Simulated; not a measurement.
# HoCuSi: spectral function in the small cell's zone, part 2 of 3

Aim: the bands of HoCuSi unfolded onto the small cell's zone, to see what the superstructure does to them. Spin–orbit coupling is left out of the bands unless a step names it.

DFT, LDA+U, plane-wave PAW, default files, scalar-relativistic.

So far: Starting point; Unfolding onto the small cell.

In doubt: a part-filled 4f shell, where there is one, can sit in one of many states, so energies may not be the lowest and differences between runs may mislead.

### 2. Unfolding onto the small cell (continued)

A(k,E), total, spin up over k along the path and E. Zero: Fermi level.

Ten even steps from '_' (0.07 eV⁻¹) to '@' (5.15 eV⁻¹), each cell a mean:
```
..__..________..----::......__....::----==::....____________
::____....__..::....::--..__..::::....++++--________________
::::..__..::--..________::::::::....::--..::..______________
::::--::......__________..::::::::::--..__..--..____________
::::::::::::____________....::::==--..______::::....________
--::....::::..__________..::::::::..________..::..::::::::::
__....____....__________::....____..__________..::..--------
____..______....______::....________..________..::--::::::::
____......____....__..::::..______......______..--::::::....
::::------::::--======------::::::....::::::--------------==
++++++**##%%%%##%%%%##**++++++++++++++++++++++++**%%%%%%####
++========++++++==++++========++++++++++++++++++++++****++==
----==--::....::::::..::--==----====++++====++++----::--::..
..........____..::--::::..........__....----::....______..::
________..____........__________________________________....
__________......____________________________________________
____________________________________________________________
____________________________________________________________
________....::::::::..____________________________........::
::::::----============----::::::::::::::--------====--======
######%%%%%%%%%%%%%%%%%%##############%%@@@@@@@@%%%%%%%%####
%%%%%%@@@@%%%%%%%%%%%%@@%%%%%%%%%%%%%%@@%%%%%%%%%%%%%%%%%%%%
```
Columns: k along the path (Å⁻¹) from 0 to 4.63; rows upwards: E (eV) from -8.70 to 1.54.

A(k,E), total, spin dn over k along the path and E. Zero: Fermi level.

Values in eV⁻¹, 12 rows by 16 columns, each cell a mean:
```
2.84 2.83 2.88 3.07 3.14 3.27 3.33 2.78 2.99 2.85 4.26 3.45 2.66 2.42 2.35 2.36
3.05 2.60 2.57 2.61 1.89 1.92 2.20 2.86 2.95 2.80 2.84 2.89 2.25 2.07 2.02 1.94
1.67 1.50 1.50 0.70 0.34 0.40 0.78 1.49 2.00 1.48 0.64 0.68 1.31 0.98 0.75 0.74
0.64 0.66 0.58 0.86 0.43 0.46 0.92 0.86 0.41 0.70 0.28 0.28 0.95 1.24 1.69 1.84
0.44 0.94 0.66 0.67 0.67 0.85 1.22 0.57 0.43 0.63 0.62 0.41 0.95 1.47 1.25 1.12
2.32 2.50 3.00 3.13 3.46 3.39 2.65 2.37 2.25 2.00 2.18 2.35 2.58 3.21 3.30 3.34
2.46 2.40 2.06 2.10 2.25 2.16 2.32 2.45 2.50 2.88 3.02 2.74 2.89 2.52 2.55 2.03
0.86 0.91 1.09 0.88 1.52 1.48 1.01 0.85 0.86 0.81 1.13 1.53 1.07 0.95 0.87 1.41
2.59 2.60 2.84 3.12 2.71 2.65 2.60 2.59 2.59 2.61 2.63 2.65 2.62 2.67 2.77 2.66
0.33 0.34 0.38 0.42 0.40 0.38 0.34 0.33 0.33 0.33 0.34 0.35 0.35 0.35 0.36 0.38
0.12 0.18 0.61 0.98 1.00 0.84 0.25 0.13 0.11 0.10 0.20 0.35 0.47 0.61 0.68 0.84
0.12 0.33 0.63 0.28 0.19 0.39 0.56 0.12 0.12 0.12 0.73 0.70 0.55 0.40 0.31 0.18
```
Columns: k along the path (Å⁻¹) from 0 to 4.63; rows upwards: E (eV) from -8.70 to 1.54.

Electronic bands along the path, in eV, zero at the Fermi level; # counts the bands kept:

```
          point  up #29  up #30  up #33  up #34  down #21  down #22  down #23  down #24
              Γ   -0.76    0.16    0.91    1.67     -0.63      0.26      0.43      0.56
0.60 of the way   -2.18   -1.43   -0.10    0.98     -2.16     -1.34     -0.68     -0.47
              M   -2.21   -1.47   -0.36    0.39     -2.10     -1.37     -1.05     -0.78
0.40 of the way   -2.07   -1.98    0.58    0.74     -1.96     -1.92     -1.29     -1.10
              K   -3.04   -1.98    1.42    1.42     -3.03     -1.87     -1.12     -1.12
0.40 of the way   -2.30   -1.97    0.82    0.95     -2.22     -1.89     -1.38     -0.61
              Γ   -0.76    0.16    0.91    1.67     -0.63      0.26      0.43      0.56
0.40 of the way   -0.64   -0.32    0.95    1.03     -0.52     -0.30      0.50      0.50
              A   -0.05   -0.05    1.71    1.71     -0.01     -0.01     -0.01     -0.01
0.40 of the way   -1.40   -1.40    0.85    0.85     -1.33     -1.33     -0.56     -0.56
              L   -1.60   -1.60   -0.09   -0.09     -1.50     -1.50     -0.56     -0.56
0.40 of the way   -2.10   -2.10    0.03    0.03     -2.01     -2.01     -0.55     -0.55
              H   -2.94   -2.94    0.19    0.19     -2.87     -2.87     -0.55     -0.55
0.40 of the way   -1.93   -1.93    0.52    0.52     -1.86     -1.86     -0.82     -0.82
              A   -0.05   -0.05    1.71    1.71     -0.01     -0.01     -0.01     -0.01
      jump to L   -1.60   -1.60   -0.09   -0.09     -1.50     -1.50     -0.56     -0.56
0.40 of the way   -1.97   -1.17   -0.21    0.11     -1.86     -1.10     -0.81     -0.79
              M   -2.21   -1.47   -0.36    0.39     -2.10     -1.37     -1.05     -0.78
      jump to H   -2.94   -2.94    0.19    0.19     -2.87     -2.87     -0.55     -0.55
0.60 of the way   -3.05   -2.22    0.96    0.96     -3.04     -2.11     -0.97     -0.97
              K   -3.04   -1.98    1.42    1.42     -3.03     -1.87     -1.12     -1.12
```

Of the projections kept (Ho s, Ho d, Ho f, Cu s, Cu d, Si s, Si p, not projected), the largest for each band there; the rest of the weight can lie on other orbitals:

```
point     up #29     up #30     up #33     up #34   down #21   down #22   down #23   down #24
    Γ  Ho d 0.59  Ho d 0.86  Ho d 0.80  Si p 0.78  Ho d 0.55  Ho f 0.55  Ho d 0.87  Ho f 0.89
    M  Ho d 0.53  Ho d 0.50  Ho d 0.65  Ho d 0.75  Ho d 0.50  Ho d 0.49  Si p 0.75  Si p 0.83
    K  Cu d 0.89  Si p 0.93  Ho d 0.81  Ho d 0.81  Cu d 0.88  Si p 0.93  Si p 0.43  Si p 0.43
    Γ  Ho d 0.59  Ho d 0.86  Ho d 0.80  Si p 0.78  Ho d 0.55  Ho f 0.55  Ho d 0.87  Ho f 0.89
    A  Ho d 0.50  Ho d 0.50  Ho d 0.83  Ho d 0.83  Ho d 0.41  Ho d 0.41  Ho d 0.41  Ho d 0.41
    L  Si p 0.56  Si p 0.56  Ho d 0.69  Ho d 0.69  Si p 0.58  Si p 0.58  Si p 0.57  Si p 0.57
```

Peaks of A(k,E) at the labelled points: for each region the eleven nearest the zero at most, each over 6 % of that point's highest, and the highest may be left out; weight and spread sum the levels within three half widths or 0.3 eV, so near peaks share levels. Peaks of the spectral function, the first 40 of 48 rows:

```
point  weight on  E (eV)  A (1/eV)  weight near the peak  rms spread of levels (eV)
    Γ      total   -7.98     5.345                 3.147                       0.04
    Γ      total    -5.7     4.819                 2.991                      0.044
    Γ      total    -4.3     4.474                 3.986                      0.204
    Γ      total    -3.9     5.406                 6.912                      0.316
    Γ      total   -3.56     6.282                 7.073                      0.279
    Γ      total   -3.24     5.513                 6.049                       0.25
    Γ      total    -0.7     5.513                 3.554                      0.067
    Γ      total     0.8     6.928                 7.019                      0.318
    M      total   -7.96     5.977                 4.562                      0.191
    M      total   -5.64     6.966                 4.465                      0.052
    M      total   -3.52     9.498                 10.21                      0.268
    M      total   -0.78     3.764                 3.128                      0.275
    M      total   -0.28     3.055                 3.471                      0.273
    M      total    0.76     7.408                 5.749                      0.154
    K      total   -7.44     3.717                 3.818                      0.278
    K      total   -5.62      5.23                 2.991                      0.006
    K      total   -4.74     4.234                  3.68                      0.192
    K      total   -4.42     4.221                  3.68                      0.192
    K      total    -3.5      8.49                 10.01                      0.233
    K      total   -3.18     9.088                 10.01                      0.233
    K      total   -1.18     1.113                 0.534                      0.048
    K      total    0.78     6.824                 3.978                       0.02
    K      total    1.46       4.8                 3.518                      0.132
    A      total      -8     7.846                 4.853                      0.047
    A      total   -5.66     4.969                 3.009                      0.046
    A      total   -4.32     5.307                 6.014                      0.302
    A      total   -3.92     5.562                 7.088                      0.325
    A      total   -3.54     6.554                 6.927                      0.275
    A      total   -0.68     1.048                 0.446                      0.067
    A      total    0.84     8.422                 7.981                      0.228
    L      total   -7.94      6.72                 4.438                      0.114
    L      total   -5.64     5.714                 3.535                       0.04
    L      total   -3.98     6.356                  7.07                      0.226
    L      total   -3.52     9.656                 11.79                      0.318
    L      total   -2.16     3.628                 1.913                      0.057
    L      total   -1.36     3.756                 3.482                       0.19
    L      total   -1.14     3.865                 3.482                       0.19
    L      total   -0.32     1.143                 0.529                      0.252
    L      total    0.76     6.576                 4.251                      0.073
    H      total   -7.96     5.211                 3.869                      0.216
```

The DOS has structure finer than the step of the table below, so its rows give means over 1 eV, whole bins alone (the curve runs from -25.9 to 1.32 eV). Peaks (eV: height): total -8.8: 42.8, -8.0: 47.2, -5.7: 43.5, 0.7: 42.0; Ho 4f -8.8: 41.4, -8.0: 44.9, -5.7: 42.5, 0.7: 39.2; Cu 3d -3.6: 19.4, -3.4: 22.5; Ho 5d -7.8: 1.21, -3.2: 1.15, -0.7: 2.24, 0.4: 3.25; Si 3p -4.5: 1.73, -3.9: 1.84, -2.0: 1.93, -0.7: 2.83.

* holds the states left over by the projection beside any projected weight of its own, shared among the starred shells. DOS against E, zero at the Fermi level; means over each step; 7 of 11 lines; values in states/eV/cell:

```
E (eV)   total   Ho 4f    Cu 3d   Ho 5d    Si 3p    Si 3s   Cu 4s
   -25       0       0        0       0        0        0       0
   -24    6.00  3.0e-4  0.00581  0.0239   0.0493  0.00772  0.0152
   -23    6.00  2.4e-4  0.00681  0.0272   0.0576  0.00949  0.0180
   -22       0       0        0       0        0        0       0
   -21       0       0        0       0        0        0       0
   -20       0       0        0       0        0        0       0
   -19       0       0        0       0        0        0       0
   -18       0       0        0       0        0        0       0
   -17       0       0        0       0        0        0       0
   -16       0       0        0       0        0        0       0
   -15       0       0        0       0        0        0       0
   -14       0       0        0       0        0        0       0
   -13       0       0        0       0        0        0       0
   -12       0       0        0       0        0        0       0
   -11       0       0        0       0        0        0       0
   -10  0.0503  1.5e-4   6.0e-4  5.4e-4   4.9e-4   0.0168  0.0127
    -9    8.73    7.93   0.0203  0.0685   0.0246    0.308   0.157
    -8    8.76    5.97    0.170   0.699   0.0563     1.39   0.262
    -7   0.463  0.0807   0.0298  0.0967  0.00466    0.219  0.0194
    -6    5.84    5.68   0.0314  0.0348   0.0520  0.00763  0.0204
    -5    2.63   0.245    0.576   0.493    0.801   0.0808   0.288
    -4    10.0  0.0399     7.67   0.641     1.26   0.0526   0.116
    -3    10.9  0.0217     9.29   0.652    0.432    0.131   0.205
    -2    3.24  0.0136    0.776   0.799     1.27   0.0985  0.0739
    -1    4.50  0.0494    0.669    1.42     2.04   0.0482  0.0477
     0    2.58   0.127    0.205    1.54    0.498   0.0111  0.0205
```

Simulated valence spectra by photon energy, shown to 13 eV, since a deeper line would dwarf them at some energies; the 100 % can be that line's tail at the edge; this run's widths, added to any smearing of the DOS itself: Gaussian 0.3 eV, Lorentzian 0.1 eV plus 0.03 an eV of depth. Table of intensity by binding energy, zero at the Fermi level; values in % of the maximum within 13 eV:

```
binding energy (eV)  21.2 eV  40.8 eV  1486.7 eV  8047.8 eV  9251.7 eV
               -1.0    0.510    0.343      0.245      0.605      0.697
               -0.5    0.920    0.515      0.331      0.852      0.975
                0.0     6.81     2.30       1.25       4.20       4.75
                0.5     23.1     8.25       3.64       12.8       14.4
                1.0     26.3     10.1       4.04       14.8       16.7
                1.5     19.9     8.59       3.40       12.1       13.8
                2.0     20.9     10.6       4.00       12.9       14.7
                2.5     18.3     12.9       4.66       10.7       12.1
                3.0     55.0     51.6       16.5       23.8       25.6
                3.5     95.9     95.7       29.8       35.3       36.8
                4.0     47.0     43.4       14.6       20.4       21.9
                4.5     24.2     18.1       8.40       17.7       20.0
                5.0     12.4     8.10       9.35       16.0       17.6
                5.5     9.56     16.6       62.8       60.6       60.0
                6.0     3.76     6.79       25.1       24.4       24.2
                6.5     1.70     2.05       5.87       6.86       7.11
                7.0     2.77     2.47       6.70       9.42       10.1
                7.5     11.9     8.35       22.2       35.1       38.0
                8.0     16.9     21.2       77.8       88.4       90.7
                8.5     10.2     17.9       71.1       75.4       76.4
                9.0     6.11     12.7       51.9       54.0       54.6
                9.5     1.48     2.46       9.01       11.8       12.6
               10.0    0.657     1.05       3.57       4.81       5.16
               10.5    0.406    0.633       1.98       2.94       3.22
               11.0    0.289    0.451       1.29       2.22       2.49
               11.5        -    0.354      0.918       1.88       2.16
               12.0        -    0.296      0.698       1.71       2.01
               12.5        -    0.260      0.556       1.64       1.96
```

Maxima picked by a test of local sharpness, so broad peaks and shoulders can be missing; peaks within 0.45 eV of a curve's cut are left out. Valence peaks, by row:

```
photon energy (eV)  binding energy (eV)  height (% of the maximum within 13 eV)  main shell  its share (%)
              21.2                  8.7                                   11.27       Ho 4f          71.63
              21.2                  7.9                                   17.89       Ho 5d          55.62
              21.2                  5.6                                   10.42       Ho 4f          62.82
              21.2                  3.4                                     100       Cu 3d          87.97
              21.2                    2                                   21.03       Ho 5d          63.58
              21.2                 0.75                                   31.11       Ho 5d          78.35
              40.8                24.25                                   30.48       Ho 5p          99.54
              40.8                 23.1                                   31.43       Ho 5p          99.48
              40.8                  8.7                                    24.1       Ho 4f          94.18
              40.8                 7.95                                   21.51       Ho 4f          80.87
              40.8                 5.65                                   21.01       Ho 4f           90.3
              40.8                  3.4                                     100       Cu 3d          97.07
              40.8                 0.75                                   11.38       Cu 3d          43.62
              1487                24.25                                   18.56       Ho 5p           99.5
              1487                 23.1                                   19.14       Ho 5p          99.44
              1487                  8.7                                     100       Ho 4f             99
              1487                    8                                   79.19       Ho 4f          96.88
              1487                 5.65                                    83.5       Ho 4f          99.12
              1487                  3.4                                   31.08       Cu 3d          92.77
              1487                 0.75                                   4.661       Ho 5d           39.5
              8048                24.25                                   402.4       Ho 5p           99.9
              8048                 23.1                                   414.8       Ho 5p          99.88
              8048                  8.7                                     100       Ho 4f          90.52
              8048                    8                                   89.71       Ho 4f          78.19
              8048                 5.65                                   79.02       Ho 4f          95.77
              8048                  4.6                                   17.97       Ho 5d          27.63
              8048                 3.35                                   37.14       Cu 3d          69.82
              8048                    2                                   12.94       Ho 5d           52.4
              8048                 0.75                                      17       Ho 5d          72.66
              9252                24.25                                   517.5       Ho 5p           99.9
              9252                 23.1                                   533.5       Ho 5p          99.89
              9252                  8.7                                     100       Ho 4f          88.27
              9252                    8                                   92.04       Ho 4f          74.32
              9252                 5.65                                    77.8       Ho 4f          94.86
              9252                  4.6                                    20.4       Ho 5d          27.71
              9252                 3.35                                   38.84       Cu 3d          65.96
              9252                    2                                   14.83       Ho 5d          52.04
              9252                 0.75                                   19.23       Ho 5d          73.17
```

Measured cost: 5.1 min on 4 threads of Intel Xeon Platinum 8259CL at 2.50GHz (Skylake/Cascade Lake), shared host (SCF, states at listed k-points, bands and DOS, LDA+U, spin-polarised, HoCuSi, 6 atoms, k-mesh 12×12×6, cutoff 420 eV, dense mesh 12×12×8).

(Continued in part 3 of 3.)

[Logs are printed without paths, hosts, clocks, repeated set-up lines and the standing remarks that a program may print on its own settings, such as how far it seeks lower states.]

[Hosts, paths, dates, database ids (printed as entryN), source tags and the programs' standing remarks are cut or masked in the printed files.]

[Maps of the electrostatic potential energy from the program leave out the sawtooth potential of an applied field or a dipole correction, so their vacuum need not be flat; work functions include it.]
